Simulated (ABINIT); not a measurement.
# PbI2 (P-3m1): a self-consistent loop beyond G0W0, cycle by cycle, part 3 of 3

Aim: iterate the self-energy on PbI2 (P-3m1) and follow the gap from cycle to cycle.

ABINIT 10.8.3; PBE and many-body steps on it, plane waves. Known limits of the many-body steps: not at the basis limit; no spin-orbit coupling; coarse k mesh.

So far. Step 10 (evGW, cycle 1): Against G0W0 in ABINIT (3×3×2 mesh, 119 bands, screening to 106.1 eV, Godby-Needs plasmon pole), the gap moves by +0.311 eV. Step 13 (evGW, cycle 2): Against the cycle before, the gap moves by +0.017 eV.

### 15. Screening, 3×3×2 mesh, 119 bands, screening to 106.1 eV

This step: RPA screening on PBE from quasiparticle energies, plane waves, norm-conserving pseudopotentials.

run.abi reads:

```
acell 3*1.0 Angstrom
rprim 
  4.554999999978 0.000000000005 0.000000000000
  -2.277499999993 3.944745714217 0.000000000000
  0.000000000000 0.000000000000 6.977000000000
ntypat 2
znucl 82 53
natom 3
typat 1 2 2
xred 
  0.000000000000 0.000000000000 0.000000000000
  0.333333333333 0.666666666667 0.265000000000
  0.666666666667 0.333333333333 0.735000000000
pp_dirpath "pseudos"
pseudos "Pb.upf, I.upf"
ecut 34
ngkpt 3 3 2
nshiftk 1
shiftk 0 0 0
kptopt 1
chksymbreak 0
istwfk *1
occopt 1
irdwfk 1
optdriver 3
nband 119
ecuteps 3.9
inclvkb 2
awtr 1
symchi 1
irdqps 1
gwcalctyp 10
nqptdm 5
qptdm 
  0.3333333333 0.0000000000 0.0000000000
  0.3333333333 0.3333333333 0.0000000000
  0.0000000000 0.0000000000 0.5000000000
  0.3333333333 0.0000000000 0.5000000000
  0.3333333333 0.3333333333 0.5000000000
indata_prefix "in"
outdata_prefix "out"
tmpdata_prefix "tmp"
```

mrgscr.stdin reads:

```
2
merged
q0_SCR
out_SCR
1
```

Run with:

```bash
> OMP_NUM_THREADS=1 mpirun -n 8 abinit run.abi > log; mrgscr < mrgscr.stdin
```

Numbers of over 12 decimals in the logs are rounded to 6 here.

What it wrote:

```text
.Version 10.8.3 of ABINIT. v10.8.2 released Aug 2026.

 Symmetries : space group P-3 m 1 (#164); Bravais hP (primitive hexag.)
[... echo of the input left out ...]
== DATASET  1 ==================================================================
-   mpi_nproc: 8, omp_nthreads: 1 (-1 if OMP is not activated)

--- !DatasetInfo
iteration_state: {dtset: 1, }
dimensions: {natom: 3, nkpt: 6, mband: 119, nsppol: 1, nspinor: 1, nspden: 1, mpw: 8051, }
cutoff_energies: {ecut:  34.0, pawecutdg:  -1.0, }
[...]
q-point number  1        q = ( 0.333333, 0.000000, 0.000000) [r.l.u.]
--------------------------------------------------------------------------------
[... chi0 elements left out ...]
  Average fulfillment of the sum rule on Im[epsilon] for q-point    2 :     56.17  [%]

--------------------------------------------------------------------------------
  q-point number  2        q = ( 0.333333, 0.333333, 0.000000) [r.l.u.]
--------------------------------------------------------------------------------
[... chi0 elements left out ...]
  Average fulfillment of the sum rule on Im[epsilon] for q-point    3 :     52.85  [%]

 [... 3 further q-points ...]
```

Elapsed: 14 s, on 8 MPI ranks of Arm Neoverse V2, shared host; peak memory 1.8 GiB.

Numbers from this step:

```yaml
plasma_frequency: 28.14 eV
plane_waves_in_the_screening_matrix: 299
```

This screening reads the quasiparticle levels of the cycle before.

### 16. evGW, cycle 3

This step: evGW on PBE, plane waves, norm-conserving pseudopotentials.

Changes to run.abi since step 15:

```diff
@@ -24,12 +24,10 @@
 irdwfk 1
-optdriver 3
+optdriver 4
 nband 119
-ecuteps 3.9
-inclvkb 2
-awtr 1
-symchi 1
-irdqps 1
 gwcalctyp 10
-nqptdm 5
-qptdm 
+ecutsigx 34
+symsigma 1
+nkptgw 6
+kptgw 
+  0.0000000000 0.0000000000 0.0000000000
   0.3333333333 0.0000000000 0.0000000000
@@ -39,2 +37,13 @@
   0.3333333333 0.3333333333 0.5000000000
+bdgw 
+  30 40
+  30 40
+  30 40
+  30 40
+  30 40
+  30 40
+ecuteps 3.9
+irdscr 1
+ppmodel 1
+irdqps 1
 indata_prefix "in"
```

Run with:

```bash
> OMP_NUM_THREADS=1 mpirun -n 8 abinit run.abi > log
```

What it wrote:

```text
.Version 10.8.3 of ABINIT. v10.8.2 released Aug 2026.

 Symmetries : space group P-3 m 1 (#164); Bravais hP (primitive hexag.)
[... echo of the input left out ...]
== DATASET  1 ==================================================================
-   mpi_nproc: 8, omp_nthreads: 1 (-1 if OMP is not activated)

--- !DatasetInfo
iteration_state: {dtset: 1, }
dimensions: {natom: 3, nkpt: 6, mband: 119, nsppol: 1, nspinor: 1, nspden: 1, mpw: 8051, }
cutoff_energies: {ecut:  34.0, pawecutdg:  -1.0, }
[...]
.  kptgw no:  4; Maximum DeltaE = (  -0.001  -0.000) for band index:  1
.  kptgw no:  5; Maximum DeltaE = (   0.001  -0.000) for band index:  4
.  kptgw no:  6; Maximum DeltaE = (  -0.001   0.000) for band index:  1

== END DATASET(S) ==============================================================
================================================================================

 -outvars: echo values of variables after computation  --------
           etotal      0.0000000000E+00
            nband         119
             nkpt           6
          spgroup         164
 [... the other variables as echoed above ...]

 Calculation completed.
```

The job ended after 40 s (8 MPI ranks; peak memory 2.9 GiB; 5.3 min of CPU time).

Numbers from this step:

```yaml
quasiparticle_gap_on_the_mesh: 3.318 eV
gap_of_the_density_functional_on_the_mesh: 2.233 eV
k_of_the_valence_top: 0, 0, 0.5
k_of_the_conduction_bottom: 0, 0, 0.5
least_direct_quasiparticle_gap_on_the_computed_points: 3.318 eV
```

Against the cycle before, the gap moves by +0.002 eV.

### 17. Side by side

Times are wall times on 8 MPI ranks of Arm Neoverse V2, shared host, good to a factor of about two. A run's time includes the screening step that it read.

| run | mesh | bands | screening cutoff (eV) | DFT gap (eV) | gap on the mesh (eV) | direct (eV) | ε∞ used | time |
| --- | --- | --- | --- | --- | --- | --- | --- | --- |
| G0W0 | 3×3×2 | 119 | 106.1 | 2.233 | 2.988 | 2.988 | 6.08 | 40 s |
| evGW0, cycle 1 | 3×3×2 | 119 | 106.1 | 2.233 | 3.153 | 3.153 | 6.08 | 75 s |
| evGW0, cycle 2 | 3×3×2 | 119 | 106.1 | 2.233 | 3.092 | 3.092 | 6.08 | 72 s |
| evGW0, cycle 3 | 3×3×2 | 119 | 106.1 | 2.233 | 3.094 | 3.094 | 6.08 | 75 s |
| evGW, cycle 1 | 3×3×2 | 119 | 106.1 | 2.233 | 3.299 | 3.299 | 5.16 | 71 s |
| evGW, cycle 2 | 3×3×2 | 119 | 106.1 | 2.233 | 3.316 | 3.316 | 5.03 | 78 s |
| evGW, cycle 3 | 3×3×2 | 119 | 106.1 | 2.233 | 3.318 | 3.318 | 5.02 | 71 s |

### 18. Summary of results

```yaml
g0w0: 2.988 eV
evgw0_cycle_1: 3.153 eV
evgw0_cycle_2: 3.092 eV
evgw0_cycle_3: 3.094 eV
evgw_cycle_1: 3.299 eV
evgw_cycle_2: 3.316 eV
evgw_cycle_3: 3.318 eV
known_limits: not at the basis limit; no spin-orbit coupling; coarse k mesh
```

In words: Only the bands that the input lists are updated; the others, empty or deep, keep the functional's energies or take a rigid shift. The evGW loop starts from the last levels of evGW0, so its cycles and time come on top of those. evGW0 ends at 3.09 eV, +0.11 eV from G0W0, after 3 cycles that took 2.1 min beside the first screening; the last moved the gap by 0.002 eV. evGW ends at 3.32 eV, +0.33 eV from G0W0, after 3 cycles that took 3.7 min beside the first screening; the last moved the gap by 0.002 eV. The first cycle of evGW0 takes the full correction, without the factor Z, so it overshoots the one-shot value. Bands and cutoff are finite, so the gap is not at the basis limit. The miss can reach some tenths of an eV and take either sign; the mesh is an error of its own. The 3×3×2 mesh is coarse for this cell, which bears on the long-range parts of exchange and screening. Where an edge is built on 6p states of lead, bismuth or thallium, scalar-relativistic gaps usually stand too wide, by a few tenths to over one eV. In the updated screening the q = 0 part is built from Kohn-Sham bands under a rigid shift, the other q from the quasiparticle levels. The many-body steps are scalar-relativistic: spin-orbit coupling is not in them.

[Paths, hosts, dates, memory and timing lines, banners, echoed tables and standing remarks are left out of the program output.]

[Logs are printed without paths, hosts, clocks, repeated set-up lines and the standing remarks that a program may print on its own settings, such as how far it seeks lower states.]

[Runs of the session that timed out or met a known fault of the program may be left out.]

[Hosts, paths, dates, database ids (printed as entryN), source tags and the programs' standing remarks are cut or masked in the printed files.]

[G0W0 gaps are taken among the corrected bands and points alone; a level outside them can change the order at an edge.]

[Where the unnamed code stands beside ABINIT at settings called matched, ABINIT's density can come from a denser mesh and the files from another edition; pairs whose starting gaps differed by over 0.03 eV were left out, so agreement reads better than it is.]
